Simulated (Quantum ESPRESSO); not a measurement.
**Angle-resolved view of the (211) face of fcc Al (24-atom slab)**

How far below the vacuum do the levels of the (211) face of fcc Al (24-atom slab) lie, and where along the normal do they sit?

Main program and level: Quantum ESPRESSO 7.5; DFT, PBEsol, plane waves, ultrasoft GBRV pseudopotentials, scalar-relativistic.

## (1) The starting structure

The cell holds 24 atoms: 24 Al. Its edges and angles: a = 2.864 Å, b = 9.055 Å, c = 35.012 Å, α = 90.0°, β = 90.0°, γ = 129.2°. It derives from Al. How the cell was made: stoichiometric; both faces alike. Regions: L1, 1 atom (1 Al); L2, 1 atom (1 Al); L3, 1 atom (1 Al); mid, 4 atoms (4 Al); rest, 17 atoms (17 Al). Vacuum lies along c.

## (2) Relaxation

The cut or typed positions aren't at rest, and spectra shift with geometry, so the relaxation comes first. 10 atoms are held to stand for the bulk.

relax.in reads:

```
&control
  calculation = 'relax'
  prefix = 'pes'
  outdir = './tmp'
  pseudo_dir = './pp'
  tprnfor = .true.
  nstep = 45
  forc_conv_thr = 0.00117
/
&system
  ibrav = 0
  nat = 24
  ntyp = 1
  ecutwfc = 40.0
  ecutrho = 200.0
  occupations = 'smearing'
  nbnd = 54
  smearing = 'fd'
  degauss = 0.00367
/
&electrons
  conv_thr = 1.4e-07
  mixing_beta = 0.3
  electron_maxstep = 120
  mixing_mode = 'local-TF'
/
&ions
/
ATOMIC_SPECIES
Al 26.9815 al_pbesol_v1.uspp.F.UPF
CELL_PARAMETERS angstrom
 2.863506692 0.000000000 0.000000000
 -5.727013384 7.014130271 0.000000000
 0.000000000 0.000000000 35.012333135
ATOMIC_POSITIONS crystal
Al 0.041666667 0.520833333 0.771509086
Al 0.875000000 0.187500000 0.747899600
Al 0.708333333 0.854166667 0.724290115
Al 0.541666667 0.520833333 0.700680629
Al 0.375000000 0.187500000 0.677071143
Al 0.208333333 0.854166667 0.653461657
Al 0.041666667 0.520833333 0.629852172
Al 0.875000000 0.187500000 0.606242686 0 0 0
Al 0.708333333 0.854166667 0.582633200 0 0 0
Al 0.541666667 0.520833333 0.559023714 0 0 0
Al 0.375000000 0.187500000 0.535414229 0 0 0
Al 0.208333333 0.854166667 0.511804743 0 0 0
Al 0.041666667 0.520833333 0.488195257 0 0 0
Al 0.875000000 0.187500000 0.464585771 0 0 0
Al 0.708333333 0.854166667 0.440976286 0 0 0
Al 0.541666667 0.520833333 0.417366800 0 0 0
Al 0.375000000 0.187500000 0.393757314 0 0 0
Al 0.208333333 0.854166667 0.370147828
Al 0.041666667 0.520833333 0.346538343
Al 0.875000000 0.187500000 0.322928857
Al 0.708333333 0.854166667 0.299319371
Al 0.541666667 0.520833333 0.275709885
Al 0.375000000 0.187500000 0.252100400
Al 0.208333333 0.854166667 0.228490914
K_POINTS automatic
14 14 1 0 0 0
```

The run is started by

```
$ OMP_NUM_THREADS=1 mpirun -n 4 pw.x -nk 4 -in relax.in > relax.out
```

Output:

```text
Program PWSCF v.7.5 starts

     This program is part of the open-source Quantum ESPRESSO suite
     for quantum simulation of materials; please cite
         "P. Giannozzi et al., J. Phys.:Condens. Matter 21 395502 (2009);
         "P. Giannozzi et al., J. Phys.:Condens. Matter 29 465901 (2017);
         "P. Giannozzi et al., J. Chem. Phys. 152 154105 (2020);
          URL
     in publications or presentations arising from this work. More details at

     Parallel version (MPI & OpenMP), running on       4 processor cores
     Number of MPI processes:                 4
     Threads/MPI process:                     1

     MPI processes distributed on     1 nodes
     201022 MiB available memory on the printing compute node when the environment starts

     Current dimensions of program PWSCF are:
     Max number of different atomic species (ntypx) = 10
     Max number of k-points (npk) =  40000
     Max angular momentum in pseudopotentials (lmaxx) =  4
     Message from routine setup:
     using ibrav=0 with symmetry is DISCOURAGED, use correct ibrav instead

     K-points division:     npool     =       4
     Subspace diagonalization in iterative solution of the eigenvalue problem:
     a serial algorithm will be used

     G-vector sticks info
     --------------------
     sticks:   dense  smooth     PW     G-vecs:    dense   smooth      PW
     Sum        1147     909    307               226607   162083   30539

     Using Slab Decomposition

     bravais-lattice index     =            0
     lattice parameter (alat)  =       5.4112  a.u.
     unit-cell volume          =    4745.5842 (a.u.)^3
     number of atoms/cell      =           24
     number of atomic types    =            1
     number of electrons       =        72.00
     number of Kohn-Sham states=           54
     kinetic-energy cutoff     =      40.0000  Ry
     charge density cutoff     =     200.0000  Ry
     scf convergence threshold =      1.4E-07
     mixing beta               =       0.3000
     number of iterations used =            8  local-TF  mixing
     energy convergence thresh.=      1.0E-04
     force convergence thresh. =      1.2E-03
     Exchange-correlation= SLA  PW   PSX  PSC
                           (   1   4  10   8   0   0   0)
     nstep                     =           45

     celldm(1)=   5.411243  celldm(2)=   0.000000  celldm(3)=   0.000000
     celldm(4)=   0.000000  celldm(5)=   0.000000  celldm(6)=   0.000000

     crystal axes: (cart. coord. in units of alat)
               a(1) = (   1.000000   0.000000   0.000000 )
               a(2) = (  -2.000000   2.449490   0.000000 )
               a(3) = (   0.000000   0.000000  12.227083 )

     reciprocal axes: (cart. coord. in units 2 pi/alat)
               b(1) = (  1.000000  0.816497 -0.000000 )
[...]
internal energy E=F+TS    =    -159.72659835 Ry

     The total energy is F=E-TS. E is the sum of the following terms:
     one-electron contribution =   -1791.92534774 Ry
     hartree contribution      =     918.12445827 Ry
     xc contribution           =    -101.39409852 Ry
     ewald contribution        =     815.46838964 Ry

     convergence has been achieved in   4 iterations

[...]
Forces acting on atoms (cartesian axes, Ry/au):

[...]
atom   23 type  1   force =     0.00000000   -0.00259686    0.00272332
     atom   24 type  1   force =     0.00000000    0.00286913    0.00754401

     Total force =     0.019220     Total SCF correction =     0.000148
     Energy error            =      4.1E-04 Ry
     Gradient error          =      8.4E-03 Ry/Bohr

     number of scf cycles    =   2
     number of bfgs steps    =   1

     energy             old  =    -159.7328703607 Ry
     energy             new  =    -159.7332780250 Ry

     CASE: energy            _new < energy            _old

     WARNING: bfgs curvature condition failed, Theta= 0.856
     new trust radius        =       0.0103648444 bohr
     new conv_thr            =       0.0000000057 Ry

ATOMIC_POSITIONS (crystal)
[...]
Al               0.5416666670        0.5208333330        0.4173668000    0   0   0
Al               0.3750000000        0.1875000000        0.3937573140    0   0   0
[...]
Al               0.3741142496        0.1870571248        0.2521892030
Al               0.2093028324        0.8546514167        0.2287428826

     XML data file
     NEW-OLD atomic charge density approx. for the potential

[...]
per-process dynamical memory:   494.5 Mb

     Self-consistent Calculation

[...]
Threshold (ethr) on eigenvalues was too large:
     Diagonalizing with lowered threshold

[...]
total energy              =    -159.73369824 Ry
     estimated scf accuracy    <       0.00000013 Ry

     iteration #  5     ecut=    40.00 Ry     beta= 0.30
     Davidson diagonalization with overlap
     ethr =  1.77E-10,  avg # of iterations =  1.7

     negative rho (up, down):  6.054E-04 0.000E+00

     total cpu time spent up to now is     1190.4 secs

     total energy              =    -159.73369824 Ry
     estimated scf accuracy    <       0.00000002 Ry

     iteration #  6     ecut=    40.00 Ry     beta= 0.30
     Davidson diagonalization with overlap
     ethr =  3.30E-11,  avg # of iterations =  2.8

     negative rho (up, down):  6.025E-04 0.000E+00

     total cpu time spent up to now is     1240.8 secs

     End of self-consistent calculation

[...]
k = 0.1429-0.0292 0.0000 ( 20345 PWs)   bands (ev):

[...]
k = 0.1429-0.0000 0.0000 ( 20369 PWs)   bands (ev):

[...]
4.9558   5.0376   5.2779   5.3692   5.5998   5.8042

          k = 0.2143 0.2041 0.0000 ( 20284 PWs)   bands (ev):

[...]
5.0688   5.1137   5.1625   5.4394   5.5614   5.9152

          k = 0.2143 0.2624 0.0000 ( 20289 PWs)   bands (ev):

[...]
2.2034   2.5484   2.6251   2.7668   2.9338   3.1649   3.4848   3.6012
     3.7095   3.9675   4.0431   4.1521   4.2390   4.5690   4.6968   4.8348
[key lines of the parts left out:]
the Fermi energy is     2.6002 ev
```

It took 26 min on 4 MPI ranks of Arm Neoverse V2, shared host.

The run was cut off at the time limit before the relaxation met all its tests.

[end of part 1 of 5]

[Logs are printed without paths, hosts, clocks, repeated set-up lines and the standing remarks that a program may print on its own settings, such as how far it seeks lower states.]

[Hosts, paths, dates, database ids (printed as entryN), source tags and the programs' standing remarks are cut or masked in the printed files.]

[Maps of the electrostatic potential energy from the unnamed code leave out the sawtooth potential of an applied field or a dipole correction, so their vacuum need not be flat; work functions include it.]
